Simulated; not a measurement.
# YNi: parallel and opposed starts

Aim: find out whether YNi carries moments, and which collinear order costs least.

Program: an electronic-structure code. Level of theory: PBEsol; plane-wave spin-polarised DFT, collinear, default PAW files, self-consistent single point. Results are calculated unless marked as measured.

### 1. The structure

It takes space group P2_1/c (No. 14, monoclinic). The conventional cell has a = 4.114 Å, b = 5.501 Å, c = 7.140 Å, α = 90.00°, β = 90.05°, γ = 90.00°. Y has 7 Ni at 2.86 to 2.99 Å nearest. Ni has 2 Ni at 2.48 to 2.55 Å and 7 Y at 2.86 to 2.99 Å nearest. Farther neighbours are not listed.

Structure file:

```xyz
8
Lattice="4.1140 0.0000 0.0000 0.0000 5.5010 0.0000 -0.0062 0.0000 7.1400" Properties=species:S:1:pos:R:3 pbc="T T T"
Y     3.0845    4.7749    5.8477
Y     1.0201    2.0244    4.8623
Y     1.0233    0.7261    1.2923
Y     3.0876    3.4766    2.2777
Ni    3.1001    2.0794    6.8758
Ni    1.0046    4.8299    3.8342
Ni    1.0077    3.4216    0.2642
Ni    3.1032    0.6711    3.3058
```

### 2. Run 1 (ferro ++++)

A self-consistent run from these starting moments shows which magnetic state they lead to.

All moments start parallel, the simplest order.

Contents of input.yaml:

```yaml
crystal:
  lattice:
    - [4.114, 0.0, 0.0]
    - [0.0, 5.501, 0.0]
    - [-0.0062308246, 0.0, 7.1399972813]
  atoms:
    - { symbol: "Y", position: [0.751, 0.868, 0.819] }
    - { symbol: "Y", position: [0.249, 0.368, 0.681] }
    - { symbol: "Y", position: [0.249, 0.132, 0.181] }
    - { symbol: "Y", position: [0.751, 0.632, 0.319] }
    - { symbol: Ni, position: [0.755, 0.378, 0.963], spin: 1.0 }
    - { symbol: Ni, position: [0.245, 0.878, 0.537], spin: 1.0 }
    - { symbol: Ni, position: [0.245, 0.622, 0.037], spin: 1.0 }
    - { symbol: Ni, position: [0.755, 0.122, 0.463], spin: 1.0 }
magnetization:
  spin_polarized: true
kpoints:
  mp_grid: { grid: [12, 8, 6] }
hamiltonian:
  xc: pbesol
scf:
  occupations: { method: fermi_dirac, width: 0.15 }
checkpoint:
  write: ground.run
  compress: false
  write_wavefunctions: false
  write_every: 100000
```

Run with:

```bash
> dft run input.yaml --threads 4 --pin off --max-ram 8192MiB --backend cpu --events-out ev --progress --plain --runs-dir out
```

Numbers of over 12 decimals in the logs are rounded to 6 here.

The log of the run:

```text
band count auto-derived: 74 (N_el = 116.0; filled up to band 58; 72 by the electrons, moments and atoms)
Engine: dft, x86_64-unknown-linux-gnu
Pseudopotentials: kind: paw
Pseudopotential: Y, paw, valence charge 11, recommended cutoff 420 eV (normal), Y.paw
Pseudopotential: Ni, paw, valence charge 18, recommended cutoff 420 eV (normal), Ni.paw
Functional definition: PBEsol
  exchange = pbesol_x
  correlation = pbesol_c
Crystal: 8 atoms, lattice volume = 161.586 Å³
Basis set: ecut = 420 eV, 3157 PW (Γ)
Bands: 74, of which v1, the nominal top of the filled ones, is band 58 counted from 1 (57 counted from 0)
Symmetry: 4 space group operations
Space group: P21/c (ITA 14), of the structure as read, at distance tolerance 5.4e-5 Å
Magnetic group: BNS 14.75 (UNI 82), of the structure as read, at distance tolerance 5.4e-5 Å
k-points: 190 of 576
Non-local potential: Y, projectors of the file, l = 0: 3, l = 1: 2, l = 2: 2, l = 3: 1
Non-local potential: Ni, projectors of the file, l = 0: 3, l = 1: 2, l = 2: 3, l = 3: 1
PAW form: soft (Blöchl's): semilocal exchange-correlation on the pseudo side does not see the compensation charge
PAW frozen core: Y, regenerated for the run's functional, and the local potential with it (the file was generated under x = pbe(κ = 0.804, μ = 0.219515), c = pbe(β = 0.066725))
PAW frozen core: Ni, regenerated for the run's functional, and the local potential with it (the file was generated under x = pbe(κ = 0.804, μ = 0.219515), c = pbe(β = 0.066725))
PAW one-centre angular grid: Y, 590 points (default); XC on 64 Gauss nodes
PAW one-centre angular grid: Ni, 590 points (default); XC on 64 Gauss nodes
Initial density: superposition of atomic densities (chi_scale 0.1, normalization cell)
Starting moments: Σ|m| = 4 μB on 4 of 8 sites
Initial wavefunctions: pseudopotential atomic-orbital guess
Functional: x = pbesol(κ = 0.804, μ = 0.123457), c = pbesol(β = 0.046)
iter 1 solved again at ethr=2.79e-3 eV; its pass at ethr=3.10e-3 eV (dr2=3.23e0 eV) is discarded
SCF iter   1: F=—  HF=-38398.786218 eV  |F-HF|=—  |Δ(HF+E_count)|=         —  Δρ=6.36e-2 (↑5.69e-2 ↓6.36e-2)  dr2=3.26e0  dr2_m=5.12e0  M=0.569 μB ∫|m|=0.904 μB  β_m=0.30  ethr=2.79e-3  ⟨swp⟩=1.0  Hψ=127645  notcnv=0
Mixer restart at iter 1: flushing history
preconditioner: auto → Kerker (q_TF=auto, 2.582 Å⁻¹)  [metal: Δε(μ)=0.002 eV  Ē_g=10.545 eV  σ=0.150 eV  W_gap=0.00  n_scr=42 (ndim 8)  ℏωp=25.5 eV  f_vac=0.000  D(μ)=6.92/eV (n_scr^D=56)]
spin=Collinear: Kerker preconditioning applied to the charge; magnetization (m = ρ↑ − ρ↓) channel mixes plain (no charge-response kernel on spin).
SCF iter   2: F=—  HF=-38400.321267 eV  |F-HF|=—  |Δ(HF+E_count)|=    1.54e0  Δρ=6.10e-2 (↑3.49e-2 ↓6.10e-2)  dr2=4.35e0  dr2_m=3.21e0  M=0.334 μB ∫|m|=0.624 μB  β_m=0.65  ethr=2.79e-3  ⟨swp⟩=1.5  Hψ=30070  notcnv=0
SCF iter   3: F=—  HF=-38404.642026 eV  |F-HF|=—  |Δ(HF+E_count)|=    4.32e0  Δρ=3.30e-2 (↑3.30e-2 ↓1.10e-2)  dr2=1.38e0  dr2_m=3.16e-1  M=0.050 μB ∫|m|=0.245 μB  β_m=0.68  ethr=2.79e-3  ⟨swp⟩=3.3  Hψ=55364  notcnv=0  defer=118
SCF iter   4: F=—  HF=-38403.789704 eV  |F-HF|=—  |Δ(HF+E_count)|=   8.52e-1  Δρ=1.55e-2 (↑1.55e-2 ↓7.82e-3)  dr2=1.15e0  dr2_m=2.44e-2  M=-0.050 μB ∫|m|=0.050 μB  β_m=0.65  ethr=1.19e-3  ⟨swp⟩=2.9  Hψ=61343  notcnv=0  defer=157
SCF iter   5: F=—  HF=-38403.665479 eV  |F-HF|=—  |Δ(HF+E_count)|=   1.24e-1  Δρ=2.63e-3 (↑2.63e-3 ↓1.97e-3)  dr2=4.40e-2  dr2_m=4.50e-4  M=-0.016 μB ∫|m|=0.050 μB  β_m=0.82  ethr=9.88e-4  ⟨swp⟩=2.0  Hψ=31479  notcnv=0  defer=157
SCF iter   6: F=—  HF=-38403.683318 eV  |F-HF|=—  |Δ(HF+E_count)|=   1.78e-2  Δρ=4.34e-3 (↑2.86e-3 ↓4.34e-3)  dr2=5.35e-2  dr2_m=9.35e-4  M=-0.013 μB ∫|m|=0.013 μB  β_m=0.82  ethr=3.79e-5  ⟨swp⟩=1.9  Hψ=35194  notcnv=0  defer=94
SCF iter   7: F=—  HF=-38403.696281 eV  |F-HF|=—  |Δ(HF+E_count)|=   1.30e-2  Δρ=1.08e-3 (↑3.56e-4 ↓1.08e-3)  dr2=1.70e-3  dr2_m=2.68e-4  M=-0.004 μB ∫|m|=0.005 μB  β_m=0.89  ethr=3.79e-5  ⟨swp⟩=2.0  Hψ=37127  notcnv=0  defer=90
SCF iter   8: F=—  HF=-38403.697305 eV  |F-HF|=—  |Δ(HF+E_count)|=   1.02e-3  Δρ=3.54e-4 (↑3.54e-4 ↓1.68e-4)  dr2=5.63e-4  dr2_m=1.43e-5  M=-0.001 μB ∫|m|=0.003 μB  β_m=0.95  ethr=1.46e-6  ⟨swp⟩=2.0  Hψ=38468  notcnv=0  defer=80
SCF iter   9: F=—  HF=-38403.697232 eV  |F-HF|=—  |Δ(HF+E_count)|=   7.26e-5  Δρ=8.99e-5 (↑8.99e-5 ↓3.03e-5)  dr2=2.19e-5  dr2_m=3.57e-6  M=-0.000 μB ∫|m|=0.001 μB  β_m=0.97  ethr=4.86e-7  ⟨swp⟩=1.0  Hψ=28120  notcnv=0  defer=80
SCF iter  10: F=—  HF=-38403.697229 eV  |F-HF|=—  |Δ(HF+E_count)|=   2.98e-6  Δρ=4.09e-5 (↑1.44e-5 ↓4.09e-5)  dr2=3.25e-6  dr2_m=3.13e-7  M=-0.000 μB ∫|m|=0.000 μB  β_m=0.99  ethr=1.89e-8  ⟨swp⟩=2.2  Hψ=39778  notcnv=0  defer=80
SCF iter  11: F=—  HF=-38403.697230 eV  |F-HF|=—  |Δ(HF+E_count)|=   4.01e-7  Δρ=6.33e-6 (↑6.33e-6 ↓5.61e-6)  dr2=1.26e-7  dr2_m=3.88e-8  M=0.000 μB ∫|m|=0.000 μB  β_m=0.98  ethr=2.80e-9  ⟨swp⟩=2.0  Hψ=36744  notcnv=0  defer=80
SCF iter  12: F=—  HF=-38403.697230 eV  |F-HF|=—  |Δ(HF+E_count)|=   1.06e-8  Δρ=1.91e-6 (↑1.89e-6 ↓1.91e-6)  dr2=1.19e-8  dr2_m=4.10e-9  M=0.000 μB ∫|m|=0.000 μB  β_m=0.94  ethr=1.09e-10  ⟨swp⟩=2.4  Hψ=45956  notcnv=0  defer=80
SCF iter  13: F=—  HF=-38403.697230 eV  |F-HF|=—  |Δ(HF+E_count)|=   1.01e-9  Δρ=1.06e-6 (↑1.06e-6 ↓5.97e-7)  dr2=3.97e-9  dr2_m=8.67e-11  M=0.000 μB ∫|m|=0.000 μB  β_m=0.76  ethr=1.03e-11  ⟨swp⟩=2.0  Hψ=40999  notcnv=0  defer=80
SCF iter  14: F=-38403.697230 eV  HF=-38403.697230 eV  |F-HF|=2.34e-9  |Δ(HF+E_count)|=  3.78e-10  Δρ=6.77e-7 (↑6.70e-7 ↓6.77e-7)  dr2=2.59e-9  dr2_m=9.95e-14  M=-0.000 μB ∫|m|=0.000 μB  ethr=3.42e-12  ⟨swp⟩=1.8  Hψ=66331  notcnv=0
SCF 1 converged in 14 iterations: F = -38403.697230 eV  dr2 = 2.59e-9
  greatest PAW one-centre occupation: 1.001 electrons in one spin orbital (limit 2), on the Ni atom at site 6 (counted from 0), in its partial waves of l = 1
WARN: the starting moments were not kept: the SCF closed with an absolute magnetisation of 8.0e-7 μB, where they sum to 4 μB in size (4 sites). That is at most 0.1 of that sum. Measured as dr2_m measures the in/out step, that magnetisation stands 1.3e-14 eV from none, at or under the dr2_threshold of 1.0e-7 eV: it is no larger than a step whose dr2_m would equal this threshold. The system may hold no moment; this SCF [...]
SCF converged after 14 iterations
Magnetization: -0.0000 μB (58.0000 up, 58.0000 down)
Absolute magnetization: 0.0000 μB (∫|ρ↑−ρ↓|, with the PAW one-centre terms)
Spin contamination: 0.0000 ħ² per cell (⟨S²⟩ above its minimum at these occupations)
Per-site moments (μB) at R_I (Å): [(9.753320980462301e-9, 1.180830), (9.753321079151984e-9, 1.180830), (9.753320983520758e-9, 1.180830), (9.753321023712045e-9, 1.180830), (-4.499423861977225e-8, 1.022352), (-4.499423877676293e-8, 1.022352), (-4.4994238751005744e-8, 1.022352), (-4.4994238834164296e-8, 1.022352)]
Free energy (F): -38403.697230 eV
Harris-Foulkes:  -38403.697230 eV  (|F-HF|=2.34e-9)
Internal energy: -38403.247433 eV  (E = F + TS)
E sigma→0 (E₀):  -38403.472331 eV
Entropy (-TS):   -0.449797 eV (-56.225 meV/atom)
Fermi energy:    12.408542 eV
--- Per-component energies (eV) ---
  E_band       = -1868.401394
  E_kinetic    = 2360.436461
  E_local      = -21193.429675  (includes V_loc(G=0)·N_el)
  E_nonlocal   = 2760.183236
  E_hartree    = 8883.731823
  E_xc         = -1024.515817
  E_vxc        = -1229.600861  (∫ρ·V_xc dr)
  E_paw        = -17484.170206  (= ΣΔE_a)
  E_vpaw       = -2333.465184  (= ΣTr[D̂ρ^β])
  E_aug_tail   = 0.002058  (compensation charges beyond the density's cutoff)
  E_ewald      = -12706.869560
  E_core_change = 1.384246  (= ΣΔE_core)
  E_smearing   = -0.449797  (= −TS)
  E_closure    = -0.000000  (closes the sum)
  Σ components = -38403.697230   (vs F -38403.697230, Δ=0.00e0)
```

Run time: 58 s. Hardware: 4 threads of Intel Xeon 6975P-C (Granite Rapids), shared host; peak memory 2.8 GiB; 3.6 min of CPU time.

The column dr2 measures how far the density is from self-consistency, as an energy; F and HF (Harris–Foulkes) agree once it is small.

The site moment vanishes on all atoms.

The run ends non-magnetic by the rule used here (no moment over 0.15 μB; the largest is 0.000).

### 3. Run 2 (antiferro ++−−)

Now an order with opposed moments, at the same cutoff and smearing.

input.yaml: that of step 2 with these lines changed.

```diff
@@ -12,4 +12,4 @@
     - { symbol: Ni, position: [0.245, 0.878, 0.537], spin: 1.0 }
-    - { symbol: Ni, position: [0.245, 0.622, 0.037], spin: 1.0 }
-    - { symbol: Ni, position: [0.755, 0.122, 0.463], spin: 1.0 }
+    - { symbol: Ni, position: [0.245, 0.622, 0.037], spin: -1.0 }
+    - { symbol: Ni, position: [0.755, 0.122, 0.463], spin: -1.0 }
 magnetization:
```

The log of the run:

```text
[...]
Crystal: 8 atoms, lattice volume = 161.586 Å³
Basis set: ecut = 420 eV, 3157 PW (Γ)
Bands: 74, of which v1, the nominal top of the filled ones, is band 58 counted from 1 (57 counted from 0)
Symmetry: 2 space group operations
[...]
k-points: 190 of 576 (time reversal used)
[...]
Starting moments: Σ|m| = 4 μB on 4 of 8 sites
Starting magnetic order: antiferromagnet; an inversion exchanges its spin sublattices: spin-degenerate at every k-point
[...]
SCF iter  14: F=-38403.697230 eV  HF=-38403.697230 eV  |F-HF|=7.90e-8  |Δ(HF+E_count)|=   1.16e-8  Δρ=3.84e-6 (↑3.84e-6 ↓3.84e-6)  dr2=8.49e-8  dr2_m=2.22e-13  M=-0.000 μB ∫|m|=0.000 μB  ethr=4.02e-11  ⟨swp⟩=1.5  Hψ=58299  notcnv=0
SCF 1 converged in 14 iterations: F = -38403.697230 eV  dr2 = 8.49e-8
[...]
the search or the solves at the SCF's close seem to have found levels that the self-consistency loop had missed (the run counts 2). By its estimate they hold under 1e-12 electrons; where the run keeps them, the occupations were computed again with them
[...]
SCF converged after 14 iterations
Magnetization: -0.0000 μB (58.0000 up, 58.0000 down)
Absolute magnetization: 0.0000 μB (∫|ρ↑−ρ↓|, with the PAW one-centre terms)
[...]
Per-site moments (μB) at R_I (Å): [(5.641200110891678e-8, 1.180830), (5.641200101946159e-8, 1.180830), (-6.172720217163362e-8, 1.180830), (-6.172720231341756e-8, 1.180830), (-1.9371446564224283e-7, 1.022352), (-1.937144656855622e-7, 1.022352), (2.0078831534402951e-7, 1.022352), (2.0078831540688727e-7, 1.022352)]
Free energy (F): -38403.697230 eV
[...]
Internal energy: -38403.247443 eV  (E = F + TS)
E sigma→0 (E₀):  -38403.472336 eV
Entropy (-TS):   -0.449787 eV (-56.223 meV/atom)
Fermi energy:    12.408526 eV
[...]
--- Band table (eV; the first three rows and the last of 380) ---
  k-point 0 ↑: bands = [... 54 lower, 11.3295, 11.3819, 11.8736, 12.0399, 12.4478, 12.5189, 13.4497, 13.8454, ... 12 higher]
  k-point 1 ↑: bands = [... 54 lower, 11.3272, 11.3948, 11.8452, 12.3552, 12.5321, 12.6552, 13.4026, 13.8098, ... 12 higher]
  k-point 2 ↑: bands = [... 54 lower, 11.3755, 11.4130, 12.1054, 12.6751, 12.8713, 13.0356, 13.3021, 13.6904, ... 12 higher]
  k-point 189 ↓: bands = [... 54 lower, 11.3104, 11.3104, 12.0613, 12.0613, 12.0744, 12.0744, 13.6954, 13.6954, ... 12 higher]
```

Elapsed: 4.6 min, on 4 threads; peak memory 4.2 GiB.

The site moment vanishes on all atoms.

The run ends non-magnetic by the rule used here (no moment over 0.15 μB; the largest is 0.000).

### 4. Summary of results

| Property | Result |
| --- | --- |
| lowest state found | non-magnetic |
| starts that kept a moment | 0 of 2 |

None of the 2 starts keeps a moment, so these runs find no magnetism at this level; orders in larger cells may still exist. The runs' energies spread over under 0.001 meV an atom.

To bear in mind: Only free energies at a smearing of 0.15 eV are compared; with states at the Fermi level the differences shift at zero width. Only 1 distinct end states were reached, which is no proof of the ground state: further patterns and wavevectors are not in the ranking. The cell is a database entry; whether it is the phase that this substance takes at low temperature was not checked, so the results belong to this structure alone.

[Logs and program files are shortened in this print: banners, set-up blocks, solver, clock and traceback lines can be left out without a mark of their own.]

[Logs are printed without paths, hosts, clocks, repeated set-up lines and the standing remarks that a program may print on its own settings, such as how far it seeks lower states.]

[Hosts, paths, dates, database ids (printed as entryN), source tags and the programs' standing remarks are cut or masked in the printed files.]

[Where a cell is said to come from a database of computed structures, the database is the Materials Project.]
